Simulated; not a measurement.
```
Which settings matter for the resistivity of Co (P6_3/mmc)
1.0
     2.49457    0.00000    0.00000
    -1.24728    2.16036    0.00000
     0.00000    0.00000    4.03547
Co
2
Direct
  0.33333 0.66667 0.25000
  0.66667 0.33333 0.75000
# method: DFT PBE, scalar-relativistic, plane waves, PAW
# program: unnamed code
# settings of one run: cutoff 420 eV, 15×15×8 k-mesh, Gaussian occupations, smearing width 0.15 eV, collinear spin, 18×18×8 scattering mesh, 3×3×2 q-mesh, starting moments 1.88 1.88 μB
# cost: 17 runs, 35 min in all on 4 threads of Intel Xeon 6975P-C (Granite Rapids), shared host (the runs of this entry)
# notes: The run is spin-polarised, with a total moment of 3.26 μB a cell (absolute 3.59). The program’s warnings: eigensolver not converged. Spin-disorder or residual scattering, left out here, can add to the phonon part. In the run quoted no mode is imaginary at the wavevectors of the 3×3×2 mesh; wavevectors off that mesh are interpolated. Only scattering by harmonic phonons counts; impurities, grain boundaries, magnons and spin disorder and thermal expansion are left out. The magnetic order is the one started from and need not be the ground state.
# run: PBE, q 3×3×2, k 15×15×8, scattering 18×18×8 (k mesh 15×15×8)
# coupling constant λ: spin up: 0.0688; spin down: 0.592
# log mean phonon energy ħω_log: spin up: 23.1 meV; spin down: 23.5 meV
# states at the Fermi level: spin up: 0.304 states/eV/spin/cell; spin down: 1.41 states/eV/spin/cell
# resistivity at 300 K: 2.41, 2.41, 3.03 μΩ cm (xx, yy, zz)
# Drude plasma energy: spin up: 5.11, 5.11, 5.00 eV (xx, yy, zz); spin down: 3.43, 3.43, 4.60 eV (xx, yy, zz)
# resistivity times mean free path: 7.37, 7.37, 4.86 × 10⁻¹⁶ Ω m² (xx, yy, zz)
# Hall coefficient at 300 K: -15, -15, -14 (field along x, y, z) × 10⁻¹¹ m³/C
# change between its two finest scattering meshes: λ 5 %, resistivity at 300 K 5 %
# time of that run: 4 min
```

[Logs are printed without paths, hosts, clocks, repeated set-up lines and the standing remarks that a program may print on its own settings, such as how far it seeks lower states.]

[Hosts, paths, dates, database ids (printed as entryN), source tags and the programs' standing remarks are cut or masked in the printed files.]
